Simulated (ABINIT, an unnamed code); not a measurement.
# A GW chain in ABINIT: AgBr (Fm-3m), part 2 of 3

Aim: the G0W0 gap of AgBr (Fm-3m) on LDA, step by step.

ABINIT 10.8.3; LDA and many-body steps on it, plane waves. Known limits of the many-body steps: not at the basis limit; d shell near the gap, gap tends to lie low; no spin-orbit coupling; coarse k mesh.

So far. Step 2 (Ground state): The gap is indirect, with the least direct gap 1.93 eV higher.

The database entry behind the starting cell differs from later determinations by our own check (about 0.6 % short of the room-temperature cell), so it need not match the best structure at ambient conditions.

## 3. Bands along the symmetry lines

Level of this step: DFT, LDA, plane waves, norm-conserving pseudopotentials (ABINIT).

The cheap functional maps the bands first; the places of the edges decide which points the dearer methods must see.

The input, run.abi:

```
acell 3*1.0 Angstrom
rprim 
  -0.000000000000 2.870150000000 2.870150000000
  2.870150000000 0.000000000000 2.870150000000
  2.870150000000 2.870150000000 0.000000000000
ntypat 2
znucl 47 35
natom 2
typat 1 2
xred 
  0.000000000000 0.000000000000 0.000000000000
  0.500000000000 0.500000000000 0.500000000000
pp_dirpath "pseudos"
pseudos "Ag.upf, Br.upf"
ecut 39
iscf -2
irdden 1
kptopt 0
nkpt 50
kpt 
  0.00000000 0.00000000 0.00000000
  0.06250000 0.00000000 0.06250000
  0.12500000 0.00000000 0.12500000
  0.18750000 0.00000000 0.18750000
  0.25000000 0.00000000 0.25000000
  0.31250000 0.00000000 0.31250000
  0.37500000 0.00000000 0.37500000
  0.43750000 0.00000000 0.43750000
  0.50000000 0.00000000 0.50000000
  0.51562500 0.03125000 0.51562500
  0.53125000 0.06250000 0.53125000
  0.54687500 0.09375000 0.54687500
  0.56250000 0.12500000 0.56250000
  0.57812500 0.15625000 0.57812500
  0.59375000 0.18750000 0.59375000
  0.60937500 0.21875000 0.60937500
  0.62500000 0.25000000 0.62500000
  0.37500000 0.37500000 0.75000000
  0.32812500 0.32812500 0.65625000
  0.28125000 0.28125000 0.56250000
  0.23437500 0.23437500 0.46875000
  0.18750000 0.18750000 0.37500000
  0.14062500 0.14062500 0.28125000
  0.09375000 0.09375000 0.18750000
  0.04687500 0.04687500 0.09375000
  0.00000000 0.00000000 0.00000000
  0.06250000 0.06250000 0.06250000
  0.12500000 0.12500000 0.12500000
  0.18750000 0.18750000 0.18750000
  0.25000000 0.25000000 0.25000000
  0.31250000 0.31250000 0.31250000
  0.37500000 0.37500000 0.37500000
  0.43750000 0.43750000 0.43750000
  0.50000000 0.50000000 0.50000000
  0.50000000 0.46875000 0.53125000
  0.50000000 0.43750000 0.56250000
  0.50000000 0.40625000 0.59375000
  0.50000000 0.37500000 0.62500000
  0.50000000 0.34375000 0.65625000
  0.50000000 0.31250000 0.68750000
  0.50000000 0.28125000 0.71875000
  0.50000000 0.25000000 0.75000000
  0.50000000 0.21875000 0.71875000
  0.50000000 0.18750000 0.68750000
  0.50000000 0.15625000 0.65625000
  0.50000000 0.12500000 0.62500000
  0.50000000 0.09375000 0.59375000
  0.50000000 0.06250000 0.56250000
  0.50000000 0.03125000 0.53125000
  0.50000000 0.00000000 0.50000000
istwfk *1
nband 20
nbdbuf 2
tolwfr 1e-08
nstep 40
prtwf 0
prtvol 0
indata_prefix "in"
outdata_prefix "out"
tmpdata_prefix "tmp"
```

The run is started by

```bash
> OMP_NUM_THREADS=1 mpirun -n 4 abinit run.abi > log
```

Numbers of over 12 decimals in the logs are rounded to 6 here.

Log:

```text
.Version 10.8.3 of ABINIT. v10.8.2 released Aug 2026.

 Symmetries : space group Fm -3 m (#225); Bravais cF (face-center cubic)
[... echo of the input left out ...]
== DATASET  1 ==================================================================
-   mpi_nproc: 4, omp_nthreads: 1 (-1 if OMP is not activated)

--- !DatasetInfo
iteration_state: {dtset: 1, }
dimensions: {natom: 2, nkpt: 50, mband: 20, nsppol: 1, nspinor: 1, nspden: 1, mpw: 3729, }
cutoff_energies: {ecut:  39.0, pawecutdg:  -1.0, }
electrons: {nelect:   2.60000000E+01, charge:   0.00000000E+00, occopt:   1.00000000E+00, tsmear:   1.00000000E-02, }

 Real(R)+Recip(G) space primitive vectors, cartesian coordinates (Bohr,Bohr^-1):
 R(1)=  0.0000000  5.4237974  5.4237974  G(1)= -0.0921863  0.0921863  0.0921863
 R(2)=  5.4237974  0.0000000  5.4237974  G(2)=  0.0921863 -0.0921863  0.0921863
 R(3)=  5.4237974  5.4237974  0.0000000  G(3)=  0.0921863  0.0921863 -0.0921863
 Unit cell volume ucvol=  3.1910998E+02 bohr^3
 Angles (23,13,12)=  6.00000000E+01  6.00000000E+01  6.00000000E+01 degrees

 getcut: wavevector=  0.0000  0.0000  0.0000  ngfft=  45  45  45
         ecut(hartree)=     39.000   => boxcut(ratio)=   2.04050

--- Pseudopotential description ------------------------------------------------
- Ag Generated using ONCVPSP code by D. R. Hamann
- 47.00000  19.00000  180309                  znucl, zion, pspdat
12 -1012 2 -1 1484                            pspcod,pspxc,lmax,lloc,mmax
     nproj     2     2     2
  pspatm : epsatm=   27.75151743
         --- l  ekb(1:nproj) -->
             0    9.563916   -0.377404
             1    3.385278   -0.142579
             2   -1.707172   -0.417657
 pspatm: atomic psp has been read  and splines computed

- Br Generated using ONCVPSP code by D. R. Hamann
- 35.00000   7.00000  180309                  znucl, zion, pspdat
12 -1012 2 -1 1084                            pspcod,pspxc,lmax,lloc,mmax
     nproj     2     2     2
  pspatm : epsatm=   10.24179696
         --- l  ekb(1:nproj) -->
[...]
pspatm: atomic psp has been read  and splines computed

--------------------------------------------------------------------------------

================================================================================
 prteigrs : about to open file out_EIG
 Non-SCF case, kpt    1 (  0.00000  0.00000  0.00000), residuals and eigenvalues=
  8.80E-09  6.97E-10  2.48E-09  3.08E-09  4.10E-09  2.97E-09  9.29E-09  6.08E-09
  5.09E-09  9.47E-09  1.28E-09  1.82E-09  7.78E-09  3.34E-09  2.45E-09  3.99E-09
  9.08E-09  4.96E-09  6.77E-09  6.92E-09
 -3.1357E+00 -1.7977E+00 -1.7977E+00 -1.7977E+00 -3.8450E-01  6.7019E-02
  6.7019E-02  6.7048E-02  6.7048E-02  6.7048E-02  1.0100E-01  1.0100E-01
  1.0100E-01  1.8573E-01  5.3415E-01  5.3415E-01  5.3415E-01  5.7336E-01
  5.9554E-01  5.9554E-01
 Non-SCF case, kpt    2 (  0.06250  0.00000  0.06250), residuals and eigenvalues=
[...]
5.9636E-01  6.0959E-01
 Non-SCF case, kpt    3 (  0.12500  0.00000  0.12500), residuals and eigenvalues=
[...]
2.50E-09  8.93E-09  6.09E-05  3.50E-04
[...]
6.3803E-01  6.4110E-01
[...]
Non-SCF case, kpt   49 (  0.50000  0.03125  0.53125), residuals and eigenvalues=
[...]
7.1844E-01  7.2211E-01
 Non-SCF case, kpt   50 (  0.50000  0.00000  0.50000), residuals and eigenvalues=
[...]
5.6557E-02  6.6951E-02  6.6951E-02  7.3077E-02  8.2605E-02  8.2605E-02
  8.5927E-02  2.2132E-01  4.2691E-01  4.9670E-01  5.6871E-01  5.6871E-01
  7.2205E-01  7.2284E-01

--- !ResultsGS
iteration_state: {dtset: 1, }
comment   : Summary of ground state results
lattice_vectors:
- [ -0.0000000,   5.4237974,   5.4237974, ]
- [  5.4237974,   0.0000000,   5.4237974, ]
- [  5.4237974,   5.4237974,   0.0000000, ]
lattice_lengths: [   7.67041,    7.67041,    7.67041, ]
lattice_angles: [ 60.000,  60.000,  60.000, ] # degrees, (23, 13, 12)
lattice_volume:   3.1910998E+02
convergence: {deltae:  0.000E+00, res2:  0.000E+00, residm:  9.919E-09, diffor:  0.000E+00, }
etotal    :  -1.70784725E+02
entropy   :   0.00000000E+00
fermie    :   1.71975809E-01
cartesian_stress_tensor: null
pressure_GPa: null
xred      :
- [  0.0000E+00,   0.0000E+00,   0.0000E+00, Ag]
- [  5.0000E-01,   5.0000E-01,   5.0000E-01, Br]
cartesian_forces: null
force_length_stats: {min: null, max: null, mean: null, }

 Integrated electronic density in atomic spheres:
 ------------------------------------------------
 Atom  Sphere_radius  Integrated_density
[...]
================================================================================

 ----iterations are completed or convergence reached----

 Mean square residual over all n,k,spin=   46.574E-10; max=  99.187E-10
 reduced coordinates (array xred) for    2 atoms
       0.000000000000      0.000000000000      0.000000000000
       0.500000000000      0.500000000000      0.500000000000

 cartesian coordinates (angstrom) at end:
[...]
length scales=  1.889726125908  1.889726125908  1.889726125908 bohr
              =  1.000000000000  1.000000000000  1.000000000000 angstroms
 prteigrs : about to open file out_EIG
 Eigenvalues (hartree) for nkpt=  50  k points:
 kpt#   1, nband= 20, wtk=  1.00000, kpt=  0.0000  0.0000  0.0000 (reduced coord)
[...]
kpt#   2, nband= 20, wtk=  1.00000, kpt=  0.0625  0.0000  0.0625 (reduced coord)
[...]
kpt#   3, nband= 20, wtk=  1.00000, kpt=  0.1250  0.0000  0.1250 (reduced coord)
[...]
kpt#  49, nband= 20, wtk=  1.00000, kpt=  0.5000  0.0313  0.5313 (reduced coord)
[...]
0.56257    0.57017    0.71844    0.72211
 kpt#  50, nband= 20, wtk=  1.00000, kpt=  0.5000  0.0000  0.5000 (reduced coord)
  -3.13571   -1.79775   -1.79772   -1.79772   -0.36673    0.01256    0.05656    0.06695
   0.06695    0.07308    0.08261    0.08261    0.08593    0.22132    0.42691    0.49670
   0.56871    0.56871    0.72205    0.72284

== END DATASET(S) ==============================================================
================================================================================

 -outvars: echo values of variables after computation  --------
            nband          20
             nkpt          50
          spgroup         225
 [... the other variables as echoed above ...]

 Calculation completed.
```

Numbers from this step:

* gap: 0.3742 eV
* k of the valence top: 0.5, 0.5, 0.5
* k of the conduction bottom: 0, 0, 0
* least direct gap: 2.306 eV

The gap is 0.374 eV, as in the run before at this level.

Electronic bands along the path, in eV, zero at the top of the highest filled band:

| point | band 10 | band 11 | band 12 | band 13 | band 14 | band 15 | band 16 | band 17 |
| --- | --- | --- | --- | --- | --- | --- | --- | --- |
| Γ | -2.86 | -1.93 | -1.93 | -1.93 | 0.37 | 9.86 | 9.86 | 9.86 |
| halfway | -2.77 | -1.88 | -1.88 | -1.73 | 3.08 | 6.47 | 7.70 | 9.33 |
| X | -2.69 | -2.43 | -2.43 | -2.34 | 1.34 | 6.94 | 8.84 | 10.80 |
| halfway | -2.45 | -2.39 | -2.19 | -2.03 | 1.77 | 6.93 | 8.59 | 10.18 |
| U | -2.48 | -2.26 | -2.08 | -1.23 | 2.74 | 6.67 | 8.05 | 8.99 |
| jump to K | -2.48 | -2.26 | -2.08 | -1.23 | 2.74 | 6.67 | 8.05 | 8.99 |
| halfway | -2.61 | -2.12 | -1.81 | -0.21 | 3.57 | 6.28 | 7.32 | 7.63 |
| Γ | -2.86 | -1.93 | -1.93 | -1.93 | 0.37 | 9.86 | 9.86 | 9.86 |
| halfway | -2.70 | -2.37 | -0.78 | -0.78 | 2.64 | 6.97 | 8.07 | 8.07 |
| L | -2.54 | -2.20 | 0.00 | 0.00 | 3.50 | 6.37 | 6.59 | 6.59 |
| halfway | -2.53 | -2.25 | -1.24 | -0.64 | 4.30 | 5.04 | 7.65 | 7.75 |
| W | -2.43 | -2.33 | -2.33 | -1.60 | 3.60 | 6.92 | 7.51 | 7.51 |
| halfway | -2.44 | -2.43 | -2.38 | -1.83 | 2.23 | 7.02 | 8.37 | 8.89 |
| X | -2.69 | -2.43 | -2.43 | -2.34 | 1.34 | 6.94 | 8.84 | 10.80 |

## 4. Empty states on the mesh, 4×4×4 mesh, 59 bands

The sums over transitions need many empty states on a uniform mesh; this step solves for them.

The input, run.abi:

```
acell 3*1.0 Angstrom
rprim 
  -0.000000000000 2.870150000000 2.870150000000
  2.870150000000 0.000000000000 2.870150000000
  2.870150000000 2.870150000000 0.000000000000
ntypat 2
znucl 47 35
natom 2
typat 1 2
xred 
  0.000000000000 0.000000000000 0.000000000000
  0.500000000000 0.500000000000 0.500000000000
pp_dirpath "pseudos"
pseudos "Ag.upf, Br.upf"
ecut 39
ngkpt 4 4 4
nshiftk 1
shiftk 0 0 0
kptopt 1
chksymbreak 0
iscf -2
irdden 1
istwfk *1
nband 59
nbdbuf 4
tolwfr 1e-09
nstep 60
prtvol 0
indata_prefix "in"
outdata_prefix "out"
tmpdata_prefix "tmp"
```

Log:

```text
.Version 10.8.3 of ABINIT. v10.8.2 released Aug 2026.

 Symmetries : space group Fm -3 m (#225); Bravais cF (face-center cubic)
[... echo of the input left out ...]
== DATASET  1 ==================================================================
-   mpi_nproc: 4, omp_nthreads: 1 (-1 if OMP is not activated)

--- !DatasetInfo
iteration_state: {dtset: 1, }
dimensions: {natom: 2, nkpt: 8, mband: 59, nsppol: 1, nspinor: 1, nspden: 1, mpw: 3727, }
cutoff_energies: {ecut:  39.0, pawecutdg:  -1.0, }
electrons: {nelect:   2.60000000E+01, charge:   0.00000000E+00, occopt:   1.00000000E+00, tsmear:   1.00000000E-02, }

 Real(R)+Recip(G) space primitive vectors, cartesian coordinates (Bohr,Bohr^-1):
 R(1)=  0.0000000  5.4237974  5.4237974  G(1)= -0.0921863  0.0921863  0.0921863
 R(2)=  5.4237974  0.0000000  5.4237974  G(2)=  0.0921863 -0.0921863  0.0921863
 R(3)=  5.4237974  5.4237974  0.0000000  G(3)=  0.0921863  0.0921863 -0.0921863
 Unit cell volume ucvol=  3.1910998E+02 bohr^3
 Angles (23,13,12)=  6.00000000E+01  6.00000000E+01  6.00000000E+01 degrees

 getcut: wavevector=  0.0000  0.0000  0.0000  ngfft=  45  45  45
         ecut(hartree)=     39.000   => boxcut(ratio)=   2.04050

--- Pseudopotential description ------------------------------------------------
- Ag Generated using ONCVPSP code by D. R. Hamann
- 47.00000  19.00000  180309                  znucl, zion, pspdat
12 -1012 2 -1 1484                            pspcod,pspxc,lmax,lloc,mmax
     nproj     2     2     2
  pspatm : epsatm=   27.75151743
         --- l  ekb(1:nproj) -->
             0    9.563916   -0.377404
             1    3.385278   -0.142579
             2   -1.707172   -0.417657
 pspatm: atomic psp has been read  and splines computed

- Br Generated using ONCVPSP code by D. R. Hamann
- 35.00000   7.00000  180309                  znucl, zion, pspdat
12 -1012 2 -1 1084                            pspcod,pspxc,lmax,lloc,mmax
     nproj     2     2     2
  pspatm : epsatm=   10.24179696
         --- l  ekb(1:nproj) -->
[...]
pspatm: atomic psp has been read  and splines computed

--------------------------------------------------------------------------------

================================================================================
 prteigrs : about to open file out_EIG
 Non-SCF case, kpt    1 (  0.00000  0.00000  0.00000), residuals and eigenvalues=
  5.85E-10  3.16E-10  4.33E-10  8.17E-10  7.03E-10  2.30E-10  4.65E-10  1.04E-10
  3.30E-10  3.44E-10  9.15E-11  4.55E-10  5.88E-10  2.29E-10  6.94E-11  1.07E-10
  2.22E-10  1.78E-10  5.76E-11  2.33E-10  6.66E-10  1.71E-10  3.29E-10  2.20E-10
[...]
-3.1357E+00 -1.7977E+00 -1.7977E+00 -1.7977E+00 -3.8450E-01  6.7019E-02
  6.7019E-02  6.7048E-02  6.7048E-02  6.7048E-02  1.0100E-01  1.0100E-01
  1.0100E-01  1.8573E-01  5.3415E-01  5.3415E-01  5.3415E-01  5.7336E-01
[...]
1.6695E+00  1.6838E+00  1.6838E+00  1.7033E+00  1.7033E+00  1.7033E+00
  1.7223E+00  1.7403E+00  1.7403E+00  1.7403E+00  1.7477E+00  1.7477E+00
  1.7477E+00  1.8624E+00  1.8624E+00  1.8624E+00  1.8944E+00
 prteigrs : prtvol=0 or 1, do not print more k-points.

--- !ResultsGS
iteration_state: {dtset: 1, }
comment   : Summary of ground state results
lattice_vectors:
- [ -0.0000000,   5.4237974,   5.4237974, ]
- [  5.4237974,   0.0000000,   5.4237974, ]
- [  5.4237974,   5.4237974,   0.0000000, ]
lattice_lengths: [   7.67041,    7.67041,    7.67041, ]
lattice_angles: [ 60.000,  60.000,  60.000, ] # degrees, (23, 13, 12)
lattice_volume:   3.1910998E+02
convergence: {deltae:  0.000E+00, res2:  0.000E+00, residm:  9.933E-10, diffor:  0.000E+00, }
etotal    :  -1.70784725E+02
entropy   :   0.00000000E+00
fermie    :   1.71975809E-01
cartesian_stress_tensor: null
pressure_GPa: null
xred      :
- [  0.0000E+00,   0.0000E+00,   0.0000E+00, Ag]
- [  5.0000E-01,   5.0000E-01,   5.0000E-01, Br]
cartesian_forces: null
force_length_stats: {min: null, max: null, mean: null, }

 Integrated electronic density in atomic spheres:
 ------------------------------------------------
 Atom  Sphere_radius  Integrated_density
[...]
================================================================================

 ----iterations are completed or convergence reached----

 Mean square residual over all n,k,spin=   43.623E-11; max=  99.334E-11
 reduced coordinates (array xred) for    2 atoms
[...]
0.500000000000      0.500000000000      0.500000000000

 cartesian coordinates (angstrom) at end:
    1      0.000000     0.000000     0.000000
    2      2.870150     2.870150     2.870150
 length scales=  1.889726125908  1.889726125908  1.889726125908 bohr
              =  1.000000000000  1.000000000000  1.000000000000 angstroms
 prteigrs : about to open file out_EIG
 Eigenvalues (hartree) for nkpt=   8  k points:
 kpt#   1, nband= 59, wtk=  0.01563, kpt=  0.0000  0.0000  0.0000 (reduced coord)
[...]
1.61603    1.61603    1.66948    1.68384    1.68384    1.70326    1.70326    1.70326
   1.72232    1.74027    1.74027    1.74027    1.74770    1.74770    1.74770    1.86239
   1.86239    1.86241    1.89445
 prteigrs : prtvol=0 or 1, do not print more k-points.

== END DATASET(S) ==============================================================
================================================================================

 -outvars: echo values of variables after computation  --------
            nband          59
             nkpt           8
          spgroup         225
 [... the other variables as echoed above ...]

 Calculation completed.
```

Numbers from this step:

```
gap                                                           : 0.3742 eV
k of the valence top                                          : 0.5, 0, 0
k of the conduction bottom                                    : 0, 0, 0
least direct gap                                              : 2.306 eV
k points computed                                             : 8
lowest point of the top converged band, above the valence top : 42.88 eV
```

On this mesh the gap is 0.374 eV.

## 5. Screening, 4×4×4 mesh, 55 bands, screening to 119.7 eV

The RPA dielectric matrix is built and inverted for each q.

This step: RPA screening on LDA, plane waves, norm-conserving pseudopotentials.

Changes to run.abi since step 4:

```diff
@@ -20,10 +20,11 @@
 chksymbreak 0
-iscf -2
-irdden 1
 istwfk *1
-nband 59
-nbdbuf 4
-tolwfr 1e-09
-nstep 60
-prtvol 0
+occopt 1
+irdwfk 1
+optdriver 3
+nband 55
+ecuteps 4.4
+inclvkb 2
+awtr 1
+symchi 1
 indata_prefix "in"
```

Log:

```text
.Version 10.8.3 of ABINIT. v10.8.2 released Aug 2026.

 Symmetries : space group Fm -3 m (#225); Bravais cF (face-center cubic)
[... echo of the input left out ...]
== DATASET  1 ==================================================================
-   mpi_nproc: 4, omp_nthreads: 1 (-1 if OMP is not activated)

--- !DatasetInfo
iteration_state: {dtset: 1, }
dimensions: {natom: 2, nkpt: 8, mband: 55, nsppol: 1, nspinor: 1, nspden: 1, mpw: 3727, }
cutoff_energies: {ecut:  39.0, pawecutdg:  -1.0, }
electrons: {nelect:   2.60000000E+01, charge:   0.00000000E+00, occopt:   1.00000000E+00, tsmear:   1.00000000E-02, }

 SCREENING: Calculation of the susceptibility and dielectric matrices

 Based on a program developped by R.W. Godby, V. Olevano, G. Onida, and L. Reining.
 Incorporated in ABINIT by V. Olevano, G.-M. Rignanese, and M. Torrent.
.Using double precision arithmetic ; gwpc =  8

[... cell and pseudopotentials left out ...]
--------------------------------------------------------------------------------

 ==== K-mesh for the wavefunctions ====
 Number of points in the irreducible wedge :     8
[... list of points left out ...]
 Together with 48 symmetry operations and time-reversal symmetry
 yields    64 points in the full Brillouin Zone.

 ==== Q-mesh for the screening function ====
 Number of points in the irreducible wedge :     8
[... list of points left out ...]
 Together with 48 symmetry operations and time-reversal symmetry
 yields    64 points in the full Brillouin Zone.

 setmesh: FFT mesh size selected  =    30x   30x   30
          total number of points  =        27000

 vcoul_init : cutoff-mode = AUXILIARY_FUNCTION
 q-points for optical limit:   1
     1)      0.000010    0.000020    0.000030

- screening: taking advantage of time-reversal symmetry
- Maximum band index for partially occupied states nbvw = 13
- Remaining bands to be divided among processors   nbcw = 42
- Number of bands treated by each node ~10

 Number of electrons calculated from density =   26.0000; Expected =   26.0000
 average of density, n =  0.081477
 r_s =    1.4310
 omega_plasma =   27.5342 [eV]

 calculating chi0 at frequencies [eV] :
  1    0.000000E+00    0.000000E+00
  2    0.000000E+00    2.753418E+01

--------------------------------------------------------------------------------
  q-point number  1        q = ( 0.000000, 0.000000, 0.000000) [r.l.u.]
--------------------------------------------------------------------------------
[... chi0 elements left out ...]
 For q-point:  0.000010 0.000020 0.000030
  dielectric constant =   7.7432
  dielectric constant without local fields =   8.2818

  Average fulfillment of the sum rule on Im[epsilon] for q-point    1 :     44.78  [%]
[... wings left out ...]
  q-point number  2        q = ( 0.250000, 0.000000, 0.000000) [r.l.u.]
--------------------------------------------------------------------------------
[... chi0 elements left out ...]
  Average fulfillment of the sum rule on Im[epsilon] for q-point    2 :     61.94  [%]

 [... 6 further q-points ...]
```

Numbers from this step:

```
ε∞ with local fields, on this mesh, along the program's q direction : 7.743
the same without local fields                                       : 8.282
plasma frequency                                                    : 27.53 eV
plane waves in the screening matrix                                 : 137
```

Local fields lower ε∞ by 7 %. On a Γ-centred mesh this coarse the value itself is usually too large, while a short band sum pulls it down.

(Continued in part 3 of 3.)

[Paths, hosts, dates, memory and timing lines, banners, echoed tables and standing remarks are left out of the program output.]

[Logs are printed without paths, hosts, clocks, repeated set-up lines and the standing remarks that a program may print on its own settings, such as how far it seeks lower states.]

[Runs of the session that timed out or met a known fault of the program may be left out.]

[Hosts, paths, dates, database ids (printed as entryN), source tags and the programs' standing remarks are cut or masked in the printed files.]

[G0W0 gaps are taken among the corrected bands and points alone; a level outside them can change the order at an edge.]

[Where the unnamed code stands beside ABINIT at settings called matched, ABINIT's density can come from a denser mesh and the files from another edition; pairs whose starting gaps differed by over 0.03 eV were left out, so agreement reads better than it is.]
